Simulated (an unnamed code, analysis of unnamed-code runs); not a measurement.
# Ba2ZnF6 (I4/mmm), nudged elastic band: V_F hop (2.8 Å) (q = +1)

How high is the barrier when F changes place in Ba2ZnF6 (I4/mmm)? The case: V_F hop (2.8 Å), charge +1, in a cell of 36 host atoms with 1 F taken out.

Program: the unnamed code. Level of theory: plane-wave PAW DFT, LDA; nudged elastic band between two relaxed defect structures at fixed charge in a uniform background. Results are calculated unless marked as measured.

### 1. The starting structure

The cell holds 35 atoms: 8 Ba, 4 Zn and 23 F. Its edges and angles: a = 8.074 Å, b = 8.074 Å, c = 8.266 Å, α = 104.1°, β = 104.1°, γ = 90.0°. It derives from Ba2ZnF6 (space group I4/mmm). Nearest the centre at fractional (0.720, 0.845, 0.879): Zn30 at 1.38 Å, F24 at 1.38 Å, F18 at 2.44 Å, F35 at 2.44 Å, Ba28 at 2.65 Å, Ba10 at 2.65 Å, F31 at 3.02 Å, F33 at 3.11 Å. The cell carries charge +1.

The cell's shortest repeat is 8.1 Å.

### 2. Relaxation of the start point, charge +1

A barrier is counted from a minimum, so both ends are relaxed first. Small random displacements break the symmetry of the ideal sites, so that the defect can distort if it gains by it. The charge of +1 is set by the electron count, and a uniform background keeps the cell neutral.

qp1.start/input.yaml

```yaml
crystal:
  lattice:
    - [0.0, -8.0738853, 0.0]
    - [8.0738853, 0.0, 0.0]
    - [-2.01847133, 2.01847133, 7.75712553]
  atoms:
    - { symbol: Ba, position: [0.42505017, 0.42505017, 0.70020067] }
    - { symbol: Ba, position: [0.07494983, 0.07494983, 0.29979933] }
    - { symbol: Zn, position: [0.25, 0.25, 0.0] }
    - { symbol: F, position: [0.3116982, 0.3116982, 0.2467928] }
    - { symbol: F, position: [0.1883018, 0.1883018, 0.7532072] }
    - { symbol: F, position: [0.25, 0.0, 0.0] }
    - { symbol: F, position: [0.125, 0.375, 0.5] }
    - { symbol: F, position: [0.375, 0.125, 0.5] }
    - { symbol: F, position: [0.0, 0.25, 0.0] }
    - { symbol: Ba, position: [0.42505017, 0.92505017, 0.70020067] }
    - { symbol: Ba, position: [0.07494983, 0.57494983, 0.29979933] }
    - { symbol: Zn, position: [0.25, 0.75, 0.0] }
    - { symbol: F, position: [0.3116982, 0.8116982, 0.2467928] }
    - { symbol: F, position: [0.1883018, 0.6883018, 0.7532072] }
    - { symbol: F, position: [0.25, 0.5, 0.0] }
    - { symbol: F, position: [0.125, 0.875, 0.5] }
    - { symbol: F, position: [0.375, 0.625, 0.5] }
    - { symbol: F, position: [0.0, 0.75, 0.0] }
    - { symbol: Ba, position: [0.92505017, 0.42505017, 0.70020067] }
    - { symbol: Ba, position: [0.57494983, 0.07494983, 0.29979933] }
    - { symbol: Zn, position: [0.75, 0.25, 0.0] }
    - { symbol: F, position: [0.8116982, 0.3116982, 0.2467928] }
    - { symbol: F, position: [0.6883018, 0.1883018, 0.7532072] }
    - { symbol: F, position: [0.75, 0.0, 0.0] }
    - { symbol: F, position: [0.625, 0.375, 0.5] }
    - { symbol: F, position: [0.875, 0.125, 0.5] }
    - { symbol: F, position: [0.5, 0.25, 0.0] }
    - { symbol: Ba, position: [0.92505017, 0.92505017, 0.70020067] }
    - { symbol: Ba, position: [0.57494983, 0.57494983, 0.29979933] }
    - { symbol: Zn, position: [0.75, 0.75, 0.0] }
    - { symbol: F, position: [0.8116982, 0.8116982, 0.2467928] }
    - { symbol: F, position: [0.75, 0.5, 0.0] }
    - { symbol: F, position: [0.625, 0.875, 0.5] }
    - { symbol: F, position: [0.875, 0.625, 0.5] }
    - { symbol: F, position: [0.5, 0.75, 0.0] }
total_charge: 1
basis:
  ecutwfc: 420
  xc_grid: 2
hamiltonian:
  xc: lda
kpoints:
  mp_grid: { grid: [1, 1, 1], shift: [0.25, 0.25, 0.25] }
scf:
  occupations: { method: fixed }
  max_iter: 80
output:
  forces: true
relax:
  f_tol: 0.02
  max_steps: 70
  random_displacement: { amplitude: 0.03, seed: 7248 }
```

The run is started by

```bash
dft run input.yaml --threads 4 --pin off --max-ram 7536MiB --backend cpu --events-out ev --progress --plain --runs-dir out
```

Numbers of over 12 decimals in the logs are rounded to 6 here.

Output:

```text
[... repeated set-up lines and file paths are left out, and long positions are rounded to six places ...]
The last accepted step is kept in <dir> (removed where the run ends without a failure and the disk answers)
Engine: dft, aarch64-unknown-linux-gnu
Pseudopotentials: kind: paw
Pseudopotential: Ba, paw, valence charge 10, recommended cutoff 420 eV (normal), Ba.paw
Pseudopotential: Zn, paw, valence charge 12, recommended cutoff 420 eV (normal), Zn.paw
Pseudopotential: F, paw, valence charge 7, recommended cutoff 420 eV (normal), F.paw
Functional definition: SPW92
  exchange = slater_x
  correlation = pw_c
Crystal: 35 atoms, lattice volume = 505.669 Å³
Basis set: ecut = 420 eV, 9911 PW (Γ), exchange–correlation on 108×108×120 points (8 copies of the dense FFT grid, shifted against one another)
Bands: 179, of which v1, the nominal top of the filled ones, is band 144 counted from 1 (143 counted from 0)
Symmetry: 1 space group operations
k-points: 1
Non-local potential: Ba, projectors of the file, l = 0: 3, l = 1: 2, l = 2: 2, l = 3: 2
Non-local potential: Zn, projectors of the file, l = 0: 2, l = 1: 2, l = 2: 3, l = 3: 1
Non-local potential: F, projectors of the file, l = 0: 2, l = 1: 2, l = 2: 1
PAW form: soft (Blöchl's): semilocal exchange-correlation on the pseudo side does not see the compensation charge
PAW frozen core: Ba, regenerated for the run's functional, and the local potential with it (the file was generated under x = pbe(κ = 0.804, μ = 0.219515), c = pbe(β = 0.066725))
PAW frozen core: Zn, regenerated for the run's functional, and the local potential with it (the file was generated under x = pbe(κ = 0.804, μ = 0.219515), c = pbe(β = 0.066725))
PAW frozen core: F, regenerated for the run's functional, and the local potential with it (the file was generated under x = pbe(κ = 0.804, μ = 0.219515), c = pbe(β = 0.066725))
PAW one-centre angular grid: Ba, 194 points (default); XC on 64 Gauss nodes
PAW one-centre angular grid: Zn, 590 points (default); XC on 64 Gauss nodes
PAW one-centre angular grid: F, 110 points (default); XC on 64 Gauss nodes
Initial density: superposition of atomic densities (neutral atoms scaled as one to the charged cell's electrons: chi_scale 0, normalization atom), corrected by the library's trained network
Initial wavefunctions: pseudopotential atomic-orbital guess
Functional: x = slater, c = lda
SCF iter   1: F=—  HF=-77540.868258 eV  |F-HF|=—  |Δ(HF+E_count)|=         —  Δρ=1.17e-2  dr2=1.32e0  ethr=1.77e-3  ⟨swp⟩=5.0  Hψ=604  notcnv=0  defer=33
preconditioner: auto → Resta (q_TF=auto, 2.484 Å⁻¹)  ε∞=4.0  [insulator: Δε(μ)=4.135 eV  Ē_g=16.086 eV  n_scr=124 (ndim 8)  ℏωp=28.0 eV  f_vac=0.012  ε∞_Penn≈4.0]
SCF iter   2: F=—  HF=-77540.540230 eV  |F-HF|=—  |Δ(HF+E_count)|=   3.28e-1  Δρ=4.91e-3  dr2=3.93e-1  ethr=4.57e-4  ⟨swp⟩=3.0  Hψ=281  notcnv=0  defer=33
SCF iter   3: F=—  HF=-77540.432357 eV  |F-HF|=—  |Δ(HF+E_count)|=   1.08e-1  Δρ=3.53e-3  dr2=1.07e-1  ethr=1.36e-4  ⟨swp⟩=3.0  Hψ=266  notcnv=0  defer=33
SCF iter   4: F=—  HF=-77540.402002 eV  |F-HF|=—  |Δ(HF+E_count)|=   3.04e-2  Δρ=1.48e-3  dr2=9.96e-3  ethr=3.71e-5  ⟨swp⟩=3.0  Hψ=298  notcnv=0  defer=33
SCF iter   5: F=—  HF=-77540.401760 eV  |F-HF|=—  |Δ(HF+E_count)|=   2.42e-4  Δρ=6.73e-4  dr2=1.86e-3  ethr=3.46e-6  ⟨swp⟩=2.0  Hψ=270  notcnv=0  defer=33
SCF iter   6: F=—  HF=-77540.401157 eV  |F-HF|=—  |Δ(HF+E_count)|=   6.03e-4  Δρ=1.69e-4  dr2=1.53e-4  ethr=6.47e-7  ⟨swp⟩=2.0  Hψ=244  notcnv=0  defer=33
SCF iter   7: F=—  HF=-77540.401287 eV  |F-HF|=—  |Δ(HF+E_count)|=   1.30e-4  Δρ=1.39e-4  dr2=6.66e-5  ethr=5.31e-8  ⟨swp⟩=2.0  Hψ=288  notcnv=0  defer=33
SCF iter   8: F=-77540.401275 eV  HF=-77540.401279 eV  |F-HF|=4.25e-6  |Δ(HF+E_count)|=   8.40e-6  Δρ=4.73e-5  dr2=7.15e-6  ethr=3.47e-9  ⟨swp⟩=3.0  Hψ=757  notcnv=0
SCF 1 converged in 8 iterations: F = -77540.401275 eV  dr2 = 7.15e-6
  greatest PAW one-centre occupation: 0.995 electrons in one spin orbital (limit 2), on the Zn atom at site 29 (counted from 0), in its partial waves of l = 2
relax step   1: F+E_penalty+E_count = -77540.40127478 eV  Δ(F+E_penalty+E_count) = +0.000e0 eV  max|allowed force component| = 1.402e0 eV/Å  Δτ_max = 0.0000 Å  (8 SCF iters, dr2 threshold 1.00e-5 eV, accepted)
[... the SCF cycles and remarks between the steps are left out from here to the last step ...]
relax step   2: F+E_penalty+E_count = -77540.76615546 eV  Δ(F+E_penalty+E_count) = -3.649e-1 eV  max|allowed force component| = 9.009e-1 eV/Å  Δτ_max = 0.1949 Å  (7 SCF iters, dr2 threshold 1.00e-4 eV, accepted)
relax step   3: F+E_penalty+E_count = -77541.26350545 eV  Δ(F+E_penalty+E_count) = -4.973e-1 eV  max|allowed force component| = 2.831e-1 eV/Å  Δτ_max = 0.2000 Å  (7 SCF iters, dr2 threshold 5.07e-5 eV, accepted)
relax step   4: F+E_penalty+E_count = -77541.30356616 eV  Δ(F+E_penalty+E_count) = -4.006e-2 eV  max|allowed force component| = 1.705e-1 eV/Å  Δτ_max = 0.2000 Å  (7 SCF iters, dr2 threshold 7.91e-6 eV, accepted)
relax step   5: F+E_penalty+E_count = -77541.33559624 eV  Δ(F+E_penalty+E_count) = -3.203e-2 eV  max|allowed force component| = 4.319e-2 eV/Å  Δτ_max = 0.1622 Å  (7 SCF iters, dr2 threshold 2.87e-6 eV, accepted)
relax step   6: F+E_penalty+E_count = -77541.34058908 eV  Δ(F+E_penalty+E_count) = -4.993e-3 eV  max|allowed force component| = 1.103e-2 eV/Å  Δτ_max = 0.0573 Å  (8 SCF iters, accepted)
relax step   7: F+E_penalty+E_count = -77541.34070783 eV  Δ(F+E_penalty+E_count) = -1.188e-4 eV  max|allowed force component| = 3.019e-2 eV/Å  Δτ_max = 0.0336 Å  (7 SCF iters, accepted)
SCF iter   1: F=—  HF=-77541.340891 eV  |F-HF|=—  |Δ(HF+E_count)|=         —  Δρ=7.67e-4  dr2=1.13e-3  ethr=3.73e-6  ⟨swp⟩=3.0  Hψ=340  notcnv=0  defer=33
SCF iter   2: F=—  HF=-77541.340492 eV  |F-HF|=—  |Δ(HF+E_count)|=   3.99e-4  Δρ=3.36e-4  dr2=2.17e-4  ethr=3.93e-7  ⟨swp⟩=2.0  Hψ=279  notcnv=0  defer=33
SCF iter   3: F=—  HF=-77541.340434 eV  |F-HF|=—  |Δ(HF+E_count)|=   5.80e-5  Δρ=6.76e-5  dr2=9.92e-6  ethr=7.52e-8  ⟨swp⟩=2.0  Hψ=286  notcnv=0  defer=29
SCF iter   4: F=—  HF=-77541.341085 eV  |F-HF|=—  |Δ(HF+E_count)|=   6.51e-4  Δρ=2.68e-5  dr2=1.34e-6  ethr=3.45e-9  ⟨swp⟩=2.0  Hψ=275  notcnv=0  defer=29
SCF iter   5: F=—  HF=-77541.341086 eV  |F-HF|=—  |Δ(HF+E_count)|=   2.15e-8  Δρ=1.08e-5  dr2=3.56e-7  ethr=4.67e-10  ⟨swp⟩=2.0  Hψ=239  notcnv=0  defer=29
SCF iter   6: F=-77541.341085 eV  HF=-77541.341085 eV  |F-HF|=1.46e-8  |Δ(HF+E_count)|=   9.43e-8  Δρ=2.16e-6  dr2=3.74e-8  ethr=3.47e-11  ⟨swp⟩=4.0  Hψ=608  notcnv=0
SCF 8 converged in 6 iterations: F = -77541.341085 eV  dr2 = 3.74e-8
relax step   8: F+E_penalty+E_count = -77541.34108540 eV  Δ(F+E_penalty+E_count) = -3.776e-4 eV  max|allowed force component| = 1.627e-3 eV/Å  Δτ_max = 0.0100 Å  (6 SCF iters, accepted)
SCF converged after 6 iterations
Free energy (F): -77541.341085 eV
Harris-Foulkes:  -77541.341085 eV  (|F-HF|=1.46e-8)
Internal energy: -77541.341085 eV  (E = F + TS)
E sigma→0 (E₀):  -77541.341085 eV
Fermi energy:    5.830552 eV
--- Per-component energies (eV) ---
  E_band       = -504.913611
  E_kinetic    = 6608.750117
  E_local      = -22949.329265  (includes V_loc(G=0)·N_el)
  E_nonlocal   = 4724.622189
  E_hartree    = 9116.576512
  E_xc         = -3675.172995
  E_vxc        = -3629.248524  (∫ρ·V_xc dr)
  E_paw        = -51828.475033  (= ΣΔE_a)
  E_vpaw       = -3492.903716  (= ΣTr[D̂ρ^β])
  E_aug_tail   = 0.044943  (compensation charges beyond the density's cutoff)
  E_ewald      = -19549.451033
  E_core_change = 11.093480  (= ΣΔE_core)
  E_smearing   = -0.000000  (= −TS)
  E_closure    = 0.000000  (closes the sum)
  E_deformation_potential = 17.065913  (in the stress; not in F)
  Σ components = -77541.341085   (vs F -77541.341085, Δ=0.00e0)
--- Forces (eV/Å), atoms counted from 1 ---
  atom   1  Ba    -0.00013498     0.00031476     0.00013098
  atom   2  Ba     0.00011474     0.00008213     0.00031162
  atom   3  Zn    -0.00022653     0.00014821     0.00006403
  atom   4  F      0.00021714    -0.00003965    -0.00011164
  atom   5  F      0.00002519     0.00012186     0.00028817
  atom   6  F     -0.00032934     0.00089836    -0.00008452
  atom   7  F      0.00003692     0.00010399    -0.00014956
  atom   8  F      0.00002287     0.00005243    -0.00031548
  atom   9  F      0.00094860     0.00018613     0.00032099
  atom  10  Ba     0.00044368    -0.00010401    -0.00008211
  atom  11  Ba    -0.00023596     0.00041022     0.00031922
  atom  12  Zn     0.00030701    -0.00032054    -0.00005775
  atom  13  F     -0.00015491     0.00000179    -0.00026696
  atom  14  F     -0.00017669     0.00004047     0.00010367
  atom  15  F      0.00020121    -0.00114518     0.00015398
  atom  16  F      0.00001192    -0.00000046    -0.00046607
  atom  17  F     -0.00014280    -0.00032044    -0.00028330
  atom  18  F     -0.00077432    -0.00043737     0.00022786
  atom  19  Ba    -0.00026920    -0.00015326    -0.00027030
  atom  20  Ba     0.00015914     0.00000353     0.00074363
  atom  21  Zn     0.00003431     0.00021242    -0.00001391
  atom  22  F      0.00009901     0.00044305    -0.00045350
  atom  23  F      0.00012326     0.00004829     0.00022610
  atom  24  F      0.00029203    -0.00057320    -0.00032004
  atom  25  F      0.00052752     0.00024610     0.00028173
  atom  26  F     -0.00011178    -0.00014930    -0.00008687
  atom  27  F     -0.00162431    -0.00027228    -0.00006146
  atom  28  Ba     0.00033125     0.00019649     0.00007318
  atom  29  Ba     0.00009127     0.00012024    -0.00026904
  atom  30  Zn     0.00031276     0.00018654    -0.00005635
  atom  31  F      0.00008193    -0.00000108    -0.00019836
  atom  32  F     -0.00016831     0.00034999     0.00000473
  atom  33  F     -0.00045055    -0.00036042    -0.00010238
  atom  34  F      0.00007063     0.00007067     0.00020991
  atom  35  F      0.00044190    -0.00016517     0.00024941
  max |Σ_I F_I| component: 1.95e-4 eV/Å
--- Relaxed structure (8 steps of the walk, 8 accepted, 0 SCFs on fresh bases) ---
  F+E_penalty+E_count = -77541.34108540 eV   max|allowed force component| = 1.627e-3 eV/Å
  atoms:
    - { symbol: Ba, position: [0.420426, 0.413445, 0.702265] }
    - { symbol: Ba, position: [0.077389, 0.073927, 0.291943] }
    - { symbol: Zn, position: [0.251940, 0.252270, 0.005641] }
    - { symbol: F, position: [0.315569, 0.316588, 0.250546] }
    - { symbol: F, position: [0.190410, 0.185972, 0.758414] }
    - { symbol: F, position: [0.290348, 0.001491, 0.008653] }
    - { symbol: F, position: [0.126956, 0.369448, 0.497001] }
    - { symbol: F, position: [0.370927, 0.118832, 0.496346] }
    - { symbol: F, position: [-0.000854, 0.210250, -0.000657] }
    - { symbol: Ba, position: [0.417771, 0.931227, 0.706531] }
    - { symbol: Ba, position: [0.080604, 0.574976, 0.312229] }
    - { symbol: Zn, position: [0.249236, 0.747522, -0.005423] }
    - { symbol: F, position: [0.319116, 0.802458, 0.237009] }
    - { symbol: F, position: [0.182283, 0.690218, 0.752560] }
    - { symbol: F, position: [0.206103, 0.500245, -0.000723] }
    - { symbol: F, position: [0.125555, 0.875087, 0.493773] }
    - { symbol: F, position: [0.386168, 0.628726, 0.518820] }
    - { symbol: F, position: [-0.017615, 0.786212, -0.018907] }
    - { symbol: Ba, position: [0.935382, 0.415537, 0.701967] }
    - { symbol: Ba, position: [0.575996, 0.075889, 0.310456] }
    - { symbol: Zn, position: [0.748643, 0.250866, -0.004656] }
    - { symbol: F, position: [0.811113, 0.323079, 0.237648] }
    - { symbol: F, position: [0.687953, 0.181760, 0.752883] }
    - { symbol: F, position: [0.709529, -0.011870, -0.010180] }
    - { symbol: F, position: [0.629212, 0.379965, 0.514534] }
    - { symbol: F, position: [0.878360, 0.124270, 0.490924] }
    - { symbol: F, position: [0.500845, 0.292885, 0.000626] }
    - { symbol: Ba, position: [0.932656, 0.932440, 0.697525] }
    - { symbol: Ba, position: [0.575349, 0.573183, 0.308556] }
    - { symbol: Zn, position: [0.752106, 0.753411, 0.013665] }
    - { symbol: F, position: [0.805286, 0.800398, 0.255620] }
    - { symbol: F, position: [0.772436, 0.505180, -0.039727] }
    - { symbol: F, position: [0.627542, 0.871643, 0.516564] }
    - { symbol: F, position: [0.871554, 0.625287, 0.516814] }
    - { symbol: F, position: [0.502446, 0.711057, -0.040399] }
```

Run time: 29 s. Hardware: 4 threads of Arm Neoverse V2, shared host; peak memory 0.75 GiB; 1.8 min of CPU time.

The steps of the relaxation:

| step | energy less that of the first step (eV) | largest force component (eV/Å) |
| --- | --- | --- |
| 1 | 0.0000 | 1.4022 |
| 2 | -0.3649 | 0.9009 |
| 3 | -0.8622 | 0.2831 |
| 4 | -0.9023 | 0.1705 |
| 5 | -0.9343 | 0.0432 |
| 6 | -0.9393 | 0.0110 |
| 7 | -0.9394 | 0.0302 |
| 8 | -0.9398 | 0.0016 |

The atoms that moved most (Å, from the sites as typed, ahead of the random displacement, the mean shift of all atoms taken out):

| atom | dx | dy | dz | length |
| --- | --- | --- | --- | --- |
| F32 | 0.127 | -0.261 | -0.304 | 0.421 |
| F35 | -0.227 | -0.101 | -0.309 | 0.397 |
| F18 | 0.336 | 0.104 | -0.143 | 0.380 |
| F15 | 0.009 | 0.353 | -0.002 | 0.353 |
| F27 | 0.350 | -0.005 | 0.009 | 0.351 |
| F24 | -0.070 | 0.307 | -0.075 | 0.323 |
| F6 | 0.000 | -0.308 | 0.071 | 0.316 |
| F9 | -0.314 | 0.006 | -0.001 | 0.314 |

The relaxed structure:

```xyz
35
Lattice="0.0000 -8.0739 0.0000 8.0739 0.0000 0.0000 -2.0185 2.0185 7.7571" Properties=species:S:1:pos:R:3 pbc="T T T"
Ba    1.9206   -1.9770    5.4476
Ba    0.0076   -0.0356    2.2646
Zn    2.0254   -2.0228    0.0438
F     2.0504   -2.0421    1.9435
F    -0.0293   -0.0065    5.8831
F    -0.0054   -2.3268    0.0671
F     1.9797   -0.0218    3.8553
F    -0.0424   -1.9930    3.8502
F     1.6989    0.0056   -0.0051
Ba    6.0925   -1.9469    5.4806
Ba    4.0121   -0.0206    2.4220
Zn    6.0464   -2.0233   -0.0421
F     6.0006   -2.0981    1.8385
F     4.0537    0.0473    5.8377
F     4.0404   -1.6655   -0.0056
F     6.0687   -0.0171    3.8303
F     4.0290   -2.0706    4.0246
F     6.3860    0.1041   -0.1467
Ba    1.9381   -6.1353    5.4452
Ba   -0.0139   -4.0239    2.4083
Zn    2.0349   -6.0539   -0.0361
F     2.1288   -6.0691    1.8435
F    -0.0522   -4.0348    5.8402
F    -0.0753   -5.7492   -0.0790
F     2.0292   -4.0416    3.9913
F     0.0124   -6.1009    3.8082
F     2.3635   -4.0425    0.0049
Ba    6.1205   -6.1222    5.4108
Ba    4.0050   -4.0225    2.3935
Zn    6.0554   -6.0448    0.1060
F     5.9464   -5.9858    1.9829
F     4.1590   -6.3167   -0.3082
F     5.9949   -4.0240    4.0071
F     4.0053   -5.9937    4.0090
F     5.8225   -4.1382   -0.3134
```

Neighbours of F24 at the end:

| atom | distance (Å) |
| --- | --- |
| Zn30 | 1.974 |
| Zn21 | 2.132 |
| F35 | 2.718 |
| F18 | 2.745 |
| F23 | 2.764 |
| Ba10 | 2.833 |
| F31 | 2.919 |
| F9 | 2.921 |
| F22 | 2.942 |
| F27 | 2.978 |

This step gave:

```
free energy                                                                                       : -77541.3411 eV
largest move from the ideal geometry of this structure, a common shift of the far atoms taken out : 0.4569 Å
```

The relaxation gained 0.940 eV and ended with a largest force component of 0.0016 eV/Å.

[end of part 1 of 4]

[Logs are printed without paths, hosts, clocks, repeated set-up lines and the standing remarks that a program may print on its own settings, such as how far it seeks lower states.]

[Hosts, paths, dates, database ids (printed as entryN), source tags and the programs' standing remarks are cut or masked in the printed files.]
